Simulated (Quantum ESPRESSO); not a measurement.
**TiBr2: magnetocrystalline anisotropy**

Wanted: the anisotropy energy of TiBr2 and its cost.

Calculated with Quantum ESPRESSO 7.5; PBE; plane waves with PseudoDojo 0.4.1 SR PBE standard potentials, then spin–orbit coupling on the fully relativistic files of the same set.

The database entry behind the starting cell has ideal inner coordinates that were not refined, so it need not match the best structure at ambient conditions.

## (1) Set-up

The structure is trigonal, space group P-3m1 (No. 164). Conventional cell: a = 3.629 Å, b = 3.629 Å, c = 6.492 Å, α = 90.00°, β = 90.00°, γ = 120.00°. Nearest to Ti lie 6 Br at 2.65 Å. Br has 3 Ti at 2.65 Å nearest. Farther neighbours and most contacts between anions are not listed.

The cell comes from the Crystallography Open Database.

The settings of this session are cheaper than careful work needs (see the inputs), so it shows what such settings give, not the properties of the crystal.

## (2) Collinear run on scalar-relativistic files

pw.in

```
&CONTROL
  calculation = 'scf'
  prefix = 'pwscf'
  outdir = './tmp'
  pseudo_dir = './pseudo'
  disk_io = 'low'
/
&SYSTEM
  ibrav = 0
  celldm(1) = 8
  nat = 3
  ntyp = 2
  ecutwfc = 71
  nbnd = 21
  occupations = 'smearing'
  smearing = 'fd'
  degauss = 0.00734986
  nspin = 2
  starting_magnetization(1) = 0.0833
  starting_magnetization(2) = 0
/
&ELECTRONS
  conv_thr = 6d-11
  electron_maxstep = 150
  mixing_beta = 0.7
/
ATOMIC_SPECIES
Ti     47.8670 Ti.upf
Br     79.9040 Br.upf
CELL_PARAMETERS alat
   0.8572270132834    0.0000000000000    0.0000000000000
  -0.4286135066417    0.7423803703057    0.0000000000000
   0.0000000000000    0.0000000000000    1.5335127501338
ATOMIC_POSITIONS crystal
Ti      0.0000000000    0.0000000000    0.0000000000
Br      0.3333333333    0.6666666667    0.2500000000
Br      0.6666666667    0.3333333333    0.7500000000
K_POINTS automatic
4 4 2 0 0 0
```

Command:

```
OMP_NUM_THREADS=1 mpirun -n 2 pw.x -nk 2 -in pw.in > pw.out
```

Numbers of over 12 decimals in the logs are rounded to 6 here.

What it wrote:

```text
Program PWSCF v.7.5 starts

     Message from routine setup:
     using ibrav=0 with symmetry is DISCOURAGED, use correct ibrav instead

     K-points division:     npool     =       2
     Subspace diagonalization in iterative solution of the eigenvalue problem:

     G-vector sticks info
     --------------------
     sticks:   dense  smooth     PW     G-vecs:    dense   smooth      PW
     Sum         925     925    253                40469    40469    6179

     Using Slab Decomposition

     bravais-lattice index     =            0
     lattice parameter (alat)  =       8.0000  a.u.
     unit-cell volume          =     499.6659 (a.u.)^3
     number of atoms/cell      =            3
     number of atomic types    =            2
     number of electrons       =        26.00
     number of Kohn-Sham states=           21
     kinetic-energy cutoff     =      71.0000  Ry
     charge density cutoff     =     284.0000  Ry
     scf convergence threshold =      6.0E-11
     mixing beta               =       0.7000
     number of iterations used =            8  plain     mixing
     Exchange-correlation= PBE
                           (   1   4   3   4   0   0   0)

     celldm(1)=   8.000000  celldm(2)=   0.000000  celldm(3)=   0.000000
     celldm(4)=   0.000000  celldm(5)=   0.000000  celldm(6)=   0.000000

     crystal axes: (cart. coord. in units of alat)
               a(1) = (   0.857227   0.000000   0.000000 )
               a(2) = (  -0.428614   0.742380   0.000000 )
               a(3) = (   0.000000   0.000000   1.533513 )

     reciprocal axes: (cart. coord. in units 2 pi/alat)
               b(1) = (  1.166552  0.673509 -0.000000 )
               b(2) = (  0.000000  1.347018  0.000000 )
               b(3) = (  0.000000 -0.000000  0.652098 )

     PseudoPot. # 1 for Ti read from file:
     Ti.upf
     Pseudo is Norm-conserving + core correction, Zval = 12.0
     Generated using ONCVPSP code by D. R. Hamann
     Using radial grid of 1586 points,  6 beta functions with:
                l(1) =   0
                l(2) =   0
                l(3) =   1
                l(4) =   1
                l(5) =   2
                l(6) =   2

     PseudoPot. # 2 for Br read from file:
     Br.upf
     Pseudo is Norm-conserving + core correction, Zval =  7.0
     Generated using ONCVPSP code by D. R. Hamann
     Using radial grid of 1098 points,  6 beta functions with:
                l(1) =   0
                l(2) =   0
                l(3) =   1
                l(4) =   1
                l(5) =   2
                l(6) =   2

     atomic species   valence    mass     pseudopotential
     Ti               12.00    47.86700     Ti( 1.00)
     Br                7.00    79.90400     Br( 1.00)

     Starting magnetic structure
     atomic species   magnetization
     Ti              0.083
     Br              0.000

     12 Sym. Ops., with inversion, found

   Cartesian axes

     site n.     atom                  positions (alat units)
         1        Ti     tau(   1) = (   0.0000000   0.0000000   0.0000000  )
         2        Br     tau(   2) = (  -0.0000000   0.4949202   0.3833782  )
         3        Br     tau(   3) = (   0.4286135   0.2474601   1.1501346  )

     number of k points=     8  Fermi-Dirac smearing, width (Ry)=  0.0073
                       cart. coord. in units 2pi/alat
        k(    1) = (   0.0000000   0.0000000   0.0000000), wk =   0.0312500
        k(    2) = (   0.0000000   0.0000000  -0.3260488), wk =   0.0312500
        k(    3) = (   0.0000000   0.3367546   0.0000000), wk =   0.1875000
        k(    4) = (   0.0000000   0.3367546  -0.3260488), wk =   0.1875000
        k(    5) = (   0.0000000  -0.6735092   0.0000000), wk =   0.0937500
        k(    6) = (   0.0000000  -0.6735092  -0.3260488), wk =   0.0937500
        k(    7) = (   0.2916380   0.5051319   0.0000000), wk =   0.1875000
        k(    8) = (   0.2916380   0.5051319  -0.3260488), wk =   0.1875000

     Dense  grid:    40469 G-vectors     FFT dimensions: (  40,  40,  72)

     Generating pointlists ...
     new r_m :   0.2582 (alat units)  2.0659 (a.u.) for type    1
     new r_m :   0.2582 (alat units)  2.0659 (a.u.) for type    2

     Initial potential from superposition of free atoms

     starting charge      25.9984, renormalised to      26.0000
     Starting wfcs are   18 randomized atomic wfcs +    3 random wfcs

     Self-consistent Calculation

     iteration #  1     ecut=    71.00 Ry     beta= 0.70
     Davidson diagonalization with overlap
     ethr =  1.00E-02,  avg # of iterations =  6.3

     Threshold (ethr) on eigenvalues was too large:
     Diagonalizing with lowered threshold

     Davidson diagonalization with overlap
     ethr =  3.09E-04,  avg # of iterations =  3.4

     total energy              =    -181.83263710 Ry
     estimated scf accuracy    <       0.08156625 Ry

     total magnetization       =     0.99 Bohr mag/cell
     absolute magnetization    =     1.03 Bohr mag/cell

     iteration #  2     ecut=    71.00 Ry     beta= 0.70
     Davidson diagonalization with overlap
     ethr =  3.14E-04,  avg # of iterations =  4.3

     total energy              =    -181.82341773 Ry
     estimated scf accuracy    <       0.29940819 Ry

     total magnetization       =     0.92 Bohr mag/cell
     absolute magnetization    =     0.93 Bohr mag/cell

     iteration #  3     ecut=    71.00 Ry     beta= 0.70
     Davidson diagonalization with overlap
     ethr =  3.14E-04,  avg # of iterations =  2.8

     total energy              =    -181.87503439 Ry
     estimated scf accuracy    <       0.00296095 Ry

     total magnetization       =     1.13 Bohr mag/cell
     absolute magnetization    =     1.15 Bohr mag/cell

     [... further iterations left out ...]

     iteration # 16     ecut=    71.00 Ry     beta= 0.70
     Davidson diagonalization with overlap
     ethr =  6.01E-10,  avg # of iterations =  1.6

     total energy              =    -181.87988848 Ry
     estimated scf accuracy    <       0.00000004 Ry

     total magnetization       =     1.84 Bohr mag/cell
     absolute magnetization    =     1.90 Bohr mag/cell

     iteration # 17     ecut=    71.00 Ry     beta= 0.70
     Davidson diagonalization with overlap
     ethr =  1.54E-10,  avg # of iterations =  2.3

     total energy              =    -181.87988855 Ry
     estimated scf accuracy    <          1.7E-09 Ry

     total magnetization       =     1.84 Bohr mag/cell
     absolute magnetization    =     1.90 Bohr mag/cell

     iteration # 18     ecut=    71.00 Ry     beta= 0.70
     Davidson diagonalization with overlap
     ethr =  6.60E-12,  avg # of iterations =  3.6

     total energy              =    -181.87988856 Ry
     estimated scf accuracy    <          6.8E-11 Ry

     total magnetization       =     1.84 Bohr mag/cell
     absolute magnetization    =     1.90 Bohr mag/cell

     iteration # 19     ecut=    71.00 Ry     beta= 0.70
     Davidson diagonalization with overlap
     ethr =  2.60E-13,  avg # of iterations =  2.1

     Magnetic moment per site  (integrated on atomic sphere of radius R)
     atom   1 (R=0.258)  charge= 10.0791  magn=  1.3871
     atom   2 (R=0.258)  charge=  5.1684  magn=  0.0077
     atom   3 (R=0.258)  charge=  5.1684  magn=  0.0077

     End of self-consistent calculation

     [... lines left out ...]
     the Fermi energy is     8.0699 ev

!    total energy              =    -181.87988856 Ry
     estimated scf accuracy    <          1.1E-12 Ry
     smearing contrib. (-TS)   =      -0.00576433 Ry
     internal energy E=F+TS    =    -181.87412423 Ry

     The total energy is F=E-TS. E is the sum of the following terms:
     one-electron contribution =     -91.12044197 Ry
     hartree contribution      =      54.06247838 Ry
     xc contribution           =     -38.38485843 Ry
     ewald contribution        =    -106.43130222 Ry

     total magnetization       =     1.84 Bohr mag/cell
     absolute magnetization    =     1.90 Bohr mag/cell

     convergence has been achieved in  19 iterations

=------------------------------------------------------------------------------=
   JOB DONE.
=------------------------------------------------------------------------------=
```

It took 29 s on 2 MPI ranks of Arm Neoverse V2, shared host; peak memory 0.22 GiB; 57 s of CPU time.

Spin moment in the atom's sphere by atom:

| atom | spin moment in the atom's sphere (μB) |
| --- | --- |
| Ti1 | 1.39 |
| Br2 | 0.01 |
| Br3 | 0.01 |

Numbers from this step:

```
smearing term TS       : 0.07843 eV
magnetization          : 1.842 μB
absolute magnetization : 1.899 μB
final state            : ferromagnetic
```

## (3) One pass along [001] on 5×5×3

Each pass runs in a folder of its own that holds a copy of a collinear save from that input. The collinear spin density is turned to the axis, and its potential is diagonalised once with spin–orbit coupling on fully relativistic PseudoDojo files; the sums over occupied states, with the smearing term, are then compared.

pass.in

```
&CONTROL
  calculation = 'nscf'
  prefix = 'pwscf'
  outdir = './tmp'
  pseudo_dir = './pseudo_fr'
  disk_io = 'nowf'
/
&SYSTEM
  ibrav = 0
  celldm(1) = 8
  nat = 3
  ntyp = 2
  ecutwfc = 71
  nbnd = 40
  occupations = 'smearing'
  smearing = 'fd'
  degauss = 0.00734986
  noncolin = .true.
  lspinorb = .true.
  lforcet = .true.
  starting_magnetization(1) = 0.0833
  angle1(1) = 0
  angle2(1) = 0
  starting_magnetization(2) = 0
  angle1(2) = 0
  angle2(2) = 0
/
&ELECTRONS
  conv_thr = 6d-11
  electron_maxstep = 150
  mixing_beta = 0.7
  startingpot = 'file'
  startingwfc = 'random'
  diago_thr_init = 1d-09
  diago_full_acc = .true.
/
ATOMIC_SPECIES
Ti     47.8670 Ti.upf
Br     79.9040 Br.upf
CELL_PARAMETERS alat
   0.8572270132834    0.0000000000000    0.0000000000000
  -0.4286135066417    0.7423803703057    0.0000000000000
   0.0000000000000    0.0000000000000    1.5335127501338
ATOMIC_POSITIONS crystal
Ti      0.0000000000    0.0000000000    0.0000000000
Br      0.3333333333    0.6666666667    0.2500000000
Br      0.6666666667    0.3333333333    0.7500000000
K_POINTS automatic
5 5 3 0 0 0
```

Command:

```
OMP_NUM_THREADS=1 mpirun -n 2 pw.x -nk 2 -in pass.in > pass.out
```

What it wrote:

```text
[banner, memory and clock lines left out]
Program PWSCF v.7.5 starts

     Fixed quantization axis for GGA:     0.000000    0.000000    1.000000
     Message from routine setup:
     using ibrav=0 with symmetry is DISCOURAGED, use correct ibrav instead

     bravais-lattice index     =            0
     lattice parameter (alat)  =       8.0000  a.u.
     unit-cell volume          =     499.6659 (a.u.)^3
     number of atoms/cell      =            3
     number of atomic types    =            2
     number of electrons       =        26.00
     number of Kohn-Sham states=           40
     kinetic-energy cutoff     =      71.0000  Ry
     charge density cutoff     =     284.0000  Ry
     Exchange-correlation= PBE
                           (   1   4   3   4   0   0   0)
     Noncollinear calculation with spin-orbit

     [... lines left out ...]
     PseudoPot. # 1 for Ti read from file:
     Ti.upf
     Pseudo is Norm-conserving + core correction, Zval = 12.0

     PseudoPot. # 2 for Br read from file:
     Br.upf
     Pseudo is Norm-conserving + core correction, Zval =  7.0

     atomic species   valence    mass     pseudopotential
     Ti               12.00    47.86700     Ti( 1.00)
     Br                7.00    79.90400     Br( 1.00)

     12 Sym. Ops., with inversion, found

   Cartesian axes

     site n.     atom                  positions (alat units)
         1        Ti     tau(   1) = (   0.0000000   0.0000000   0.0000000  )
         2        Br     tau(   2) = (  -0.0000000   0.4949202   0.3833782  )
         3        Br     tau(   3) = (   0.4286135   0.2474601   1.1501346  )

     number of k points=    12  Fermi-Dirac smearing, width (Ry)=  0.0073

     Dense  grid:    40469 G-vectors     FFT dimensions: (  40,  40,  72)

     Generating pointlists ...
     new r_m :   0.2582 (alat units)  2.0659 (a.u.) for type    1
     new r_m :   0.2582 (alat units)  2.0659 (a.u.) for type    2
     Message from routine read_rhog:
     some spin components not found

 -----------
Spin angles Theta, Phi (degree) =   0.0000  0.0000
 -----------

     The potential is recalculated from file :
     [... lines left out ...]
     Starting wfcs are random

     Band Structure Calculation
     Davidson diagonalization with overlap

     ethr =  1.00E-09,  avg # of iterations = 57.2

     End of band structure calculation

------
 eband, Ef (eV) =   -236.332071        8.159501
------
     [... lines left out ...]
     the Fermi energy is     8.1595 ev
     (compare with:     8.0699 eV, computed in scf)
```

Wall time 48 s (2 MPI ranks); peak memory 0.22 GiB; 96 s of CPU time.

## (4) One pass along [100] on 5×5×3

pass.in, as its differences from that of step 3:

```diff
@@ -21,6 +21,6 @@
   starting_magnetization(1) = 0.0833
-  angle1(1) = 0
+  angle1(1) = 90
   angle2(1) = 0
   starting_magnetization(2) = 0
-  angle1(2) = 0
+  angle1(2) = 90
   angle2(2) = 0
```

What it wrote:

```text
     [... lines left out ...]
Program PWSCF v.7.5 starts
     [... lines left out ...]
     number of atoms/cell      =            3
     [... lines left out ...]
     number of electrons       =        26.00
     number of Kohn-Sham states=           40
     kinetic-energy cutoff     =      71.0000  Ry
     charge density cutoff     =     284.0000  Ry
     [... lines left out ...]
     Noncollinear calculation with spin-orbit
     [... lines left out ...]
      4 Sym. Ops., with inversion, found
     [... lines left out ...]
     number of k points=    24  Fermi-Dirac smearing, width (Ry)=  0.0073
     [... lines left out ...]
Spin angles Theta, Phi (degree) =  90.0000  0.0000
     [... lines left out ...]
 eband, Ef (eV) =   -236.331816        8.159755
     [... lines left out ...]
     the Fermi energy is     8.1598 ev
     (compare with:     8.0699 eV, computed in scf)
```

Wall time 98 s (2 MPI ranks); peak memory 0.22 GiB; 3.2 min of CPU time.

## (5) One pass along [210] on 5×5×3

pass.in, as its differences from that of step 4:

```diff
@@ -22,6 +22,6 @@
   angle1(1) = 90
-  angle2(1) = 0
+  angle2(1) = 30
   starting_magnetization(2) = 0
   angle1(2) = 90
-  angle2(2) = 0
+  angle2(2) = 30
 /
```

What it wrote:

```text
     [... lines left out ...]
Program PWSCF v.7.5 starts
     [... lines left out ...]
     number of atoms/cell      =            3
     [... lines left out ...]
     number of electrons       =        26.00
     number of Kohn-Sham states=           40
     kinetic-energy cutoff     =      71.0000  Ry
     charge density cutoff     =     284.0000  Ry
     [... lines left out ...]
     Noncollinear calculation with spin-orbit
     [... lines left out ...]
      4 Sym. Ops., with inversion, found
     [... lines left out ...]
     number of k points=    24  Fermi-Dirac smearing, width (Ry)=  0.0073
     [... lines left out ...]
Spin angles Theta, Phi (degree) =  90.0000 30.0000
     [... lines left out ...]
 eband, Ef (eV) =   -236.331816        8.159755
     [... lines left out ...]
     the Fermi energy is     8.1598 ev
     (compare with:     8.0699 eV, computed in scf)
```

Elapsed: 98 s, on 2 MPI ranks; peak memory 0.22 GiB; 3.3 min of CPU time.

## (6) The smearing term

The sum of energies times occupations is what pw.x prints as eband (for fewer than 100 k points). With Fermi–Dirac smearing the quantity to compare holds −TS as well, computed here from the energies and weights in the run's XML file (meV a cell, from the first axis, mesh 5×5×3):

| axis | plain sum | −TS | free energy |
| --- | --- | --- | --- |
| [001] | 0.0000 | 0.0000 | 0.0000 |
| [100] | 0.2546 | -0.0819 | 0.1727 |
| [210] | 0.2546 | -0.0819 | 0.1727 |

## (7) Anisotropy

A pass yields neither state nor moment: for the force theorem these columns are the collinear run's. Anisotropy, by row:

| way | mesh | axis | state | energy less the first axis' (meV a primitive cell) | largest spin moment (μB) | CPU time (s) |
| --- | --- | --- | --- | --- | --- | --- |
| force theorem | 5x5x3 | [001] | ferromagnetic | 0 | 1.387 | 95.78 |
| force theorem | 5x5x3 | [100] | ferromagnetic | 0.1727 | 1.387 | 195 |
| force theorem | 5x5x3 | [210] | ferromagnetic | 0.1727 | 1.387 | 196.5 |

## (8) Summary of results

| Quantity | Value |
| --- | --- |
| state | ferromagnetic |
| largest spin moment | 1.39 μB |
| easy axis of those tried, on this mesh | not resolved |
| energy along [100] less [001] (force theorem) | 0.173 meV a primitive cell, 0.37 MJ/m³ |

In words: On 5×5×3, leaving out the smearing term would shift a difference by 0.082 meV, against 0.17 meV for the largest. Differences this small usually change with the mesh, so the easy axis is taken as not resolved. One mesh cannot show that the size is converged, and with itinerant moments even the sign can change with the mesh. Shape anisotropy is not included. The moments were started parallel in the primitive cell; if the crystal orders otherwise, its anisotropy is another. Energies are free energies at an electronic temperature of 1160 K, which lowers moments and differences where the moments are itinerant. No Hubbard term acts here. In such compounds local and semilocal functionals without one often delocalise the d electrons, and can shrink or lose moments and miss the size, sign and order of the couplings. The cutoff lies under the 84 Ry that these files are usually run at. The smearing term is large for its width, so states at the Fermi level are partly filled: at this level the cell is a metal or has a gap of a few widths at most.

[Logs and program files are shortened in this print: banners, set-up blocks, solver, clock and traceback lines can be left out without a mark of their own.]

[Logs are printed without paths, hosts, clocks, repeated set-up lines and the standing remarks that a program may print on its own settings, such as how far it seeks lower states.]

[Hosts, paths, dates, database ids (printed as entryN), source tags and the programs' standing remarks are cut or masked in the printed files.]

[Where a cell is said to come from a database of computed structures, the database is the Materials Project.]
